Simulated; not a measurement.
# Angle-resolved view of bilayer GaSe, part 2 of 4

Aim: the bands that angle-resolved photoemission would see on bilayer GaSe, and the vacuum level.

From the literature, measured:
- Band energy, valence band maximum against Fermi level, 3 tetralayers: -1.3 eV (ARPES, 60 eV photons; MBE grown on bilayer graphene; 300 K; relative to Fermi level, so depends on doping and band alignment with the graphene substrate). “Tunable Quasiparticle Band Gap in Few Layer GaSe/graphene Van der Waals Heterostructures”, 2017, arxiv:1707.01288.

DFT, PBEsol, plane-wave PAW, default files, scalar-relativistic (the session's first sound run).

So far, gap on the k-mesh (eV): step 2 (the crystal that the slab is cut from) 1.11.

## Step 4: Layer-resolved bands, DOS and potential

This is the main run. States are solved along the surface zone's path and weighed by where they lie along the normal, since photoemission sees the top layers.

Contents of input.yaml:

```yaml
crystal:
  lattice:
    - [3.742, 0.0, 0.0]
    - [-1.871, 3.240667061, 0.0]
    - [0.0, 0.0, 27.7352]
  atoms:
    - { symbol: Se, position: [0.3333333333, 0.6666666667, 0.7246854666] }
    - { symbol: Ga, position: [0.6666666667, 0.3333333333, 0.6827612039] }
    - { symbol: Ga, position: [0.6666666667, 0.3333333333, 0.5957925062] }
    - { symbol: Se, position: [0.3333333333, 0.6666666667, 0.5539719069] }
    - { symbol: Se, position: [0.6666666667, 0.3333333333, 0.4460280931] }
    - { symbol: Ga, position: [0.3333333333, 0.6666666667, 0.4042074938] }
    - { symbol: Ga, position: [0.3333333333, 0.6666666667, 0.3172387961] }
    - { symbol: Se, position: [0.6666666667, 0.3333333333, 0.2753145334] }
kpoints:
  mp_grid: { grid: [12, 12, 1] }
scf:
  occupations: { method: fermi_dirac, width: 0.02 }
  n_extra_bands: 11
hamiltonian:
  xc: pbesol
  pseudopotentials: { kind: paw }
output:
  forces: true
  write_potential: true
  volumetric_format: []
  efg: { contact_densities: true }
  dos:
    projected: true
    de: 0.05
    e_range: [-30, 12]
    method: { smearing: { sigma: 0.12, scheme: gaussian } }
  eigenstates:
    kpoints:
      - [0.33333333, 0.33333333, 0.0]
      - [0.31666667, 0.31666667, 0.0]
      - [0.3, 0.3, 0.0]
      - [0.28333333, 0.28333333, 0.0]
      - [0.26666667, 0.26666667, 0.0]
      - [0.25, 0.25, 0.0]
      # [... 40 more points ...]
      - [0.36666667, 0.26666667, 0.0]
      - [0.35, 0.3, 0.0]
    e_range: [-8.0, 6.0]
    unfold:
      supercell_matrix: [[1, 0, 0], [0, 1, 0], [0, 0, 1]]
      layers:
        axis: 3
        edges: [0.131093, 0.360723, 0.414591, 0.585409, 0.639276, 0.868906]
```

Run with:

```sh
> dft run input.yaml --threads 4 --pin off --max-ram 12288MiB --backend cpu --events-out ev --progress --plain --runs-dir out
```

Numbers of over 12 decimals in the logs are rounded to 6 here.

The program printed:

```text
[...]
Crystal: 8 atoms, lattice volume = 336.333 Å³
Basis set: ecut = 420 eV, 6597 PW (Γ), exchange–correlation on 54×54×384 points (8 copies of the dense FFT grid, shifted against one another)
Bands: 69, of which v1, the nominal top of the filled ones, is band 58 counted from 1 (57 counted from 0)
Symmetry: 12 space group operations
[...]
k-points: 19 of 144
[...]
SCF iter   1: F=—  HF=-36674.042632 eV  |F-HF|=—  |Δ(HF+E_count)|=         —  Δρ=2.54e-3  dr2=5.05e-2  ethr=1.77e-3  ⟨swp⟩=7.2  Hψ=5469  notcnv=0  defer=2
[...]
SCF iter   8: F=-36674.034033 eV  HF=-36674.034033 eV  |F-HF|=3.96e-8  |Δ(HF+E_count)|=   1.46e-7  Δρ=2.83e-6  dr2=2.35e-8  ethr=8.62e-11  ⟨swp⟩=17.1  Hψ=11184  notcnv=0
SCF 1 converged in 8 iterations: F = -36674.034033 eV  dr2 = 2.35e-8
[...]
WARN: The output density's exchange-correlation potential varies sharply where the density is thin. Do not read a vacuum level from v_tot or v_xc, or from such a field of the output density. On a cell that repeats whose density bears no net charge and no dipole along the vacuum's axis use v_es (v_loc + v_h of the components); under efield.dipole_correction with no amplitude use v_es + v_field, which holds any externa [...]
SCF converged after 8 iterations
Free energy (F): -36674.034033 eV
[...]
Internal energy: -36674.034033 eV  (E = F + TS)
E sigma→0 (E₀):  -36674.034033 eV
Fermi energy:    2.529230 eV
[...]
--- Forces (eV/Å), atoms counted from 1 ---
  atom   1  Se     0.00000000    -0.00000000     0.09017640
  atom   2  Ga    -0.00000000     0.00000000     0.05735382
  atom   3  Ga    -0.00000000     0.00000000     0.01370725
  atom   4  Se     0.00000000    -0.00000000    -0.02015202
  atom   5  Se     0.00000000     0.00000000     0.02015202
  atom   6  Ga    -0.00000000    -0.00000000    -0.01370725
  atom   7  Ga    -0.00000000    -0.00000000    -0.05735382
  atom   8  Se     0.00000000     0.00000000    -0.09017640
  max |Σ_I F_I| component: 2.78e-17 eV/Å
[...]
atom   1  Se V_zz =   -10.556555   η = 0.0000   by run symmetry: allowed
            electrostatic potential = -4703.330183 V   contact ρ = 262400.867404 e/Å³
  atom   2  Ga V_zz =    -8.089054   η = 0.0000   by run symmetry: allowed
            electrostatic potential = -4123.957393 V   contact ρ = 187051.885328 e/Å³
  atom   3  Ga V_zz =    -8.096522   η = 0.0000   by run symmetry: allowed
            electrostatic potential = -4123.941120 V   contact ρ = 187052.085193 e/Å³
  atom   4  Se V_zz =    -9.814074   η = 0.0000   by run symmetry: allowed
            electrostatic potential = -4703.284221 V   contact ρ = 262401.891447 e/Å³
  atom   5  Se V_zz =    -9.814074   η = 0.0000   by run symmetry: allowed
            electrostatic potential = -4703.284221 V   contact ρ = 262401.891447 e/Å³
  atom   6  Ga V_zz =    -8.096522   η = 0.0000   by run symmetry: allowed
            electrostatic potential = -4123.941120 V   contact ρ = 187052.085193 e/Å³
  atom   7  Ga V_zz =    -8.089054   η = 0.0000   by run symmetry: allowed
            electrostatic potential = -4123.957393 V   contact ρ = 187051.885328 e/Å³
  atom   8  Se V_zz =   -10.556555   η = 0.0000   by run symmetry: allowed
            electrostatic potential = -4703.330183 V   contact ρ = 262400.867404 e/Å³
--- Band table (eV; the first three rows and the last of 19) ---
  k-point 0: bands = [... 54 lower, 0.8467, 0.9149, 0.9149, 1.7160, 3.2439, 3.8566, 4.2395, 4.3518, ... 7 higher]
  k-point 1: bands = [... 54 lower, 0.7326, 0.8111, 1.0588, 1.7775, 3.7896, 4.2275, 4.6833, 4.8014, ... 7 higher]
  k-point 2: bands = [... 54 lower, 0.4507, 0.5482, 1.1290, 1.6722, 4.4465, 4.5354, 4.5893, 4.8209, ... 7 higher]
  k-point 18: bands = [... 54 lower, -0.3998, -0.3998, 0.0327, 0.0327, 3.5718, 3.9839, 4.7999, 4.7999, ... 7 higher]
```

Elapsed: 19 s, on 4 threads of Intel Xeon Platinum 8175M at 2.50GHz (Skylake/Cascade Lake), shared host; peak memory 1.3 GiB; 73 s of CPU time.

This step gave:

```
free energy                                                         : -36674.0340 eV
Fermi energy                                                        : 2.529 eV
gap on the k-mesh                                                   : 1.466 eV
share of occupied states in no projected shell                      : 0.003 of the occupied states in the window
ionisation potential, upper face                                    : 5.377 eV
upper vacuum level less the lowest empty level (Kohn–Sham affinity) : 3.910 eV
ionisation potential, lower face                                    : 5.377 eV
```

A(k,E), total over k along the path and E. Zero: valence-band maximum.

Ten even steps from '0' (0.0 eV⁻¹) to '9' (9.8 eV⁻¹), each cell a mean:
```
122000134532222468764222334111
332111220025664320035544443333
001122213420001100000122210000
323344566320003320000000001123
012331000223332344421000033310
222000000012121001234433432222
000000000001110000001233100000
000000000000000000000000000000
000000000000000000000000000000
000000011111211111000000000000
000002321125753212320000000000
001220002579897542012200000000
333211145350004325644554434333
321112542410000321244678743333
321135323000000022111000154233
003652120011111002100111212300
334321102211111221122111113333
321000130000000002100000000023
000002200000000000220000000000
000231000000000000012000000000
233100011100000111000232223332
000233222222322222333100000000
```
Columns: k along the path (Å⁻¹) from 0 to 2.65; rows upwards: E (eV) from -6.95 to 4.98.

A(k,E), top over k along the path and E. Zero: valence-band maximum.

Ten even steps from '0' (0.01 eV⁻¹) to '9' (2.33 eV⁻¹), each cell a mean:
```
222000134532322479864222344222
332222220026664320036544443333
001222214520001100000122210000
323345566320003320000000001223
012331000223332345421000033310
221000000012222000244544432222
000000000001110000001123100000
000000000000000000000000000000
000000000000000000000000000000
000000011111221111000000000000
000002321225963222320000000000
001220002689798652012210000000
343211155350004325755455444443
432222633400000431134789843334
222246343000000033222100165222
003662210011111001211122213300
444211002211111220122111112344
320000130000000003100000000023
000002200000000000220000000000
000231000000000000012000000000
333100011100000111000332233333
000233222222322222333100000000
```
Columns: k along the path (Å⁻¹) from 0 to 2.65; rows upwards: E (eV) from -6.95 to 4.98.

A(k,E), middle over k along the path and E. Zero: valence-band maximum.

Ten even steps from '0' (0.0 eV⁻¹) to '9' (4.4 eV⁻¹), each cell a mean:
```
111000122210000234332101113111
111000010013332110023322231111
000111112210000000000011110000
212223334220002210000000000112
001110000113331233311000012100
111000000011111000122221221111
000000000000110000001122100000
000000000000000000000000000000
000000000000000000000000000000
000000011111111111000000000000
000001211124542111210000000000
000110001579896532001100000000
222211135440003334533443222222
111002441310000211244567632211
310124212100000021011000143223
003442121010101002100000112200
223321212111111121221111112222
321000120000000002100000000023
000002200000000000110000000000
000121000000000000012000000000
222100000000000000000222222222
000111110101110101111000000000
```
Columns: k along the path (Å⁻¹) from 0 to 2.65; rows upwards: E (eV) from -6.95 to 4.98.

Peaks of A(k,E) at the labelled points: for each region the eleven nearest the zero at most, each over 6 % of that point's highest, and the highest may be left out; weight and spread sum the levels within three half widths or 0.3 eV, so near peaks share levels. Peaks of the spectral function, the first 40 of 99 rows:

```
point  weight on  E (eV)  A (1/eV)  weight near the peak  rms spread of levels (eV)
    K      total   -4.59      6.95                     2                      0.091
    K      total   -4.41     7.112                     3                      0.192
    K      total   -4.13     7.113                     3                      0.188
    K      total   -3.95     6.965                     2                      0.086
    K      total   -2.77     12.88                     2                          0
    K      total   -2.17     12.62                     2                          0
    K      total   -1.75     12.89                     2                          0
    K      total    1.79      6.48                     1                          0
    K      total    2.21     6.453                     1                          0
    K      total    3.03     12.37                     2                          0
    K      total    4.29     12.92                     2                          0
    K        top   -4.59     0.968                 0.431                      0.082
    K        top   -4.41      2.11                 0.807                      0.179
    K        top   -4.13     2.548                 0.876                      0.176
    K        top   -3.95     1.438                 0.568                      0.081
    K        top   -2.77     2.293                 0.353                          0
    K        top   -2.17     4.415                 0.706                          0
    K        top   -1.75     2.898                 0.446                          0
    K        top    1.79     1.359                 0.208                          0
    K        top    2.21     1.801                 0.281                          0
    K        top    3.03     3.044                 0.492                          0
    K        top    4.29     3.311                 0.512                          0
    K     middle   -4.59      3.82                 0.841                      0.085
    K     middle   -4.41     2.028                 1.052                      0.181
    K     middle   -4.13      1.68                 0.962                      0.193
    K     middle   -3.95     3.228                 0.697                      0.079
    K     middle   -2.77     5.048                 0.788                          0
    K     middle   -2.17      1.93                 0.296                          0
    K     middle   -1.75     4.489                 0.702                          0
    K     middle    1.79     1.507                 0.233                          0
    K     middle    2.21     0.996                 0.152                          0
    K     middle    3.03     3.533                 0.572                          0
    K     middle    4.29     2.553                 0.392                          0
    Γ      total   -4.23      6.42                     1                          0
    Γ      total   -3.53     6.368                     1                          0
    Γ      total   -1.15     15.52                     9                      0.098
    Γ      total   -0.97     25.68                     9                      0.098
    Γ      total   -0.07      6.45                     1                          0
    Γ      total    1.47      6.41                     1                          0
    Γ      total    2.07     6.475                     1                          0
```

The DOS has structure finer than the step of the table below, so its rows give means over 1 eV, whole bins alone (the curve runs from -16.8 to 4.98 eV). Peaks (eV: height): total -14.6: 84.2; Se 4p -6.1: 2.04, -3.9: 3.61, -2.1: 7.23, 2.9: 2.24; Ga 4p -2.1: 1.92, 2.4: 2.45, 4.2: 4.68, 4.9: 5.49; Se 4s -14.8: 2.28, -12.3: 6.19; Ga 4s -7.1: 3.00, -6.6: 2.21, -4.3: 0.554, 2.9: 2.27.

The DOS by E, zero at the valence-band maximum; means over each step; values in states/eV/cell:

```
E (eV)   total    Se 4p    Ga 4p    Se 4s    Ga 4s    Ga 3d
   -16       0        0        0        0        0        0
   -15    31.1   0.0938    0.146    0.712   0.0512     30.1
   -14    9.69   0.0309    0.115    0.513    0.159     8.87
   -13    4.32   0.0654    0.691     2.72    0.337    0.494
   -12    2.86   0.0143    0.416     2.02   0.0640    0.336
   -11       0        0        0        0        0        0
   -10       0        0        0        0        0        0
    -9       0        0        0        0        0        0
    -8  0.0129  0.00467   6.5e-4   1.6e-4  0.00724        0
    -7    3.51     1.02    0.354    0.244     1.85   0.0153
    -6    2.74     1.20    0.419    0.138    0.948  0.00861
    -5   0.934    0.465   0.0957   0.0901    0.272  0.00459
    -4    4.19     2.47     1.16    0.157    0.353   0.0162
    -3    5.16     3.60     1.27   0.0808    0.146   0.0259
    -2    7.62     5.62     1.60    0.109    0.211   0.0388
    -1    3.30     2.26    0.769   0.0345    0.173   0.0163
     0   0.523    0.364    0.103  0.00754   0.0349  0.00225
     1  0.0359  0.00988  0.00928  0.00381   0.0105        0
     2    3.44     1.10     1.28    0.190    0.607   0.0103
     3    4.51     1.52     1.13    0.183     1.41  0.00703
     4    4.64    0.800     2.62    0.224    0.239  0.00654
```

Simulated valence spectra by photon energy, shown to 13 eV, since a deeper line would dwarf them at some energies; the 100 % can be that line's tail at the edge; this run's widths, added to any smearing of the DOS itself: Gaussian 0.3 eV, Lorentzian 0.2 eV plus 0.08 an eV of depth. Table of intensity by binding energy, zero at the valence-band maximum; values in % of the maximum within 13 eV:

```
binding energy (eV)  21.2 eV  150 eV  400 eV  1486.7 eV  8047.8 eV
               -1.0     1.91    1.31    1.48       2.22       1.86
               -0.5     3.30    1.51    1.82       3.21       2.87
                0.0     11.7    2.37    3.51       8.94       8.93
                0.5     24.9    3.68    6.12       17.8       18.1
                1.0     43.8    5.57    9.82       30.1       30.5
                1.5     69.7    8.07    14.9       47.1       47.6
                2.0     98.4    10.6    20.1       64.8       64.8
                2.5     85.6    9.71    17.9       56.5       56.4
                3.0     64.3    8.05    14.3       43.9       44.3
                3.5     50.9    7.17    12.4       37.3       39.7
                4.0     43.0    6.80    11.4       34.1       38.7
                4.5     22.9    5.34    7.92       21.4       26.6
                5.0     14.5    4.93    6.67       16.2       21.8
                5.5     15.2    5.51    7.42       18.2       25.5
                6.0     20.2    6.83    9.52       25.1       37.3
                6.5     19.7    8.01    11.1       30.0       49.1
                7.0     16.0    8.16    10.8       27.4       45.4
                7.5     8.88    7.24    8.61       17.0       25.1
                8.0     3.72    7.00    7.47       10.2       11.5
                8.5     2.05    7.74    7.93       8.74       7.83
                9.0     1.36    9.00    9.06       9.06       7.05
                9.5    1.000    10.8    10.8       10.3       7.54
               10.0    0.776    13.2    13.2       12.4       9.13
               10.5    0.626    16.8    16.7       15.9       12.4
               11.0    0.519    22.2    22.1       21.8       19.0
               11.5        -    31.1    31.3       33.1       34.1
               12.0        -    46.9    47.7       55.5       67.7
               12.5        -    69.2    70.5       81.5       98.6
```

Maxima picked by a test of local sharpness, so broad peaks and shoulders can be missing; peaks within 0.45 eV of a curve's cut are left out. Valence peaks, by row:

```
photon energy (eV)  binding energy (eV)  height (% of the maximum within 13 eV)  main shell  its share (%)
              21.2                6.198                                   21.15       Se 4p           93.7
              21.2                2.098                                     100       Se 4p          95.65
               150                14.65                                   517.9       Ga 3d          99.67
               150                2.098                                   10.79       Se 4p           63.1
               400                14.65                                   503.6       Ga 3d          99.45
               400                6.648                                    11.2       Ga 3d          39.91
               400                2.098                                   20.35       Se 4p          75.26
              1487                14.65                                   377.1       Ga 3d          96.86
              1487                6.598                                   30.15       Ga 4s          36.95
              1487                2.098                                   65.65       Se 4p          84.22
              8048                 14.6                                   76.82       Ga 3d          61.09
              8048                 12.6                                     100       Se 4s          88.19
              8048                6.648                                   50.09       Ga 4s          56.01
              8048                3.748                                   40.81       Se 4p          61.12
              8048                2.098                                    65.5       Se 4p          79.33
```

From the valence-band maximum. The planar mean, electrostatic potential by z:

```
z (Å)  planar mean, electrostatic potential (eV)
    0                                       5.38
    1                                       5.38
    2                                       5.38
    3                                       5.38
    4                                       5.38
    5                                       5.36
    6                                       5.03
    7                                     -0.586
    8                                      -5.53
    9                                      -3.84
   10                                       2.41
   11                                      -3.84
   12                                      -5.66
   13                                     -0.750
   14                                       4.32
   15                                      -2.36
   16                                      -6.67
   17                                      -2.27
   18                                       1.61
   19                                      -4.80
   20                                      -4.04
   21                                       2.12
   22                                       5.22
   23                                       5.37
   24                                       5.38
   25                                       5.38
   26                                       5.38
   27                                       5.38
```

[end of part 2 of 4]

[Logs are printed without paths, hosts, clocks, repeated set-up lines and the standing remarks that a program may print on its own settings, such as how far it seeks lower states.]

[Hosts, paths, dates, database ids (printed as entryN), source tags and the programs' standing remarks are cut or masked in the printed files.]

[Maps of the electrostatic potential energy from the program leave out the sawtooth potential of an applied field or a dipole correction, so their vacuum need not be flat; work functions include it.]
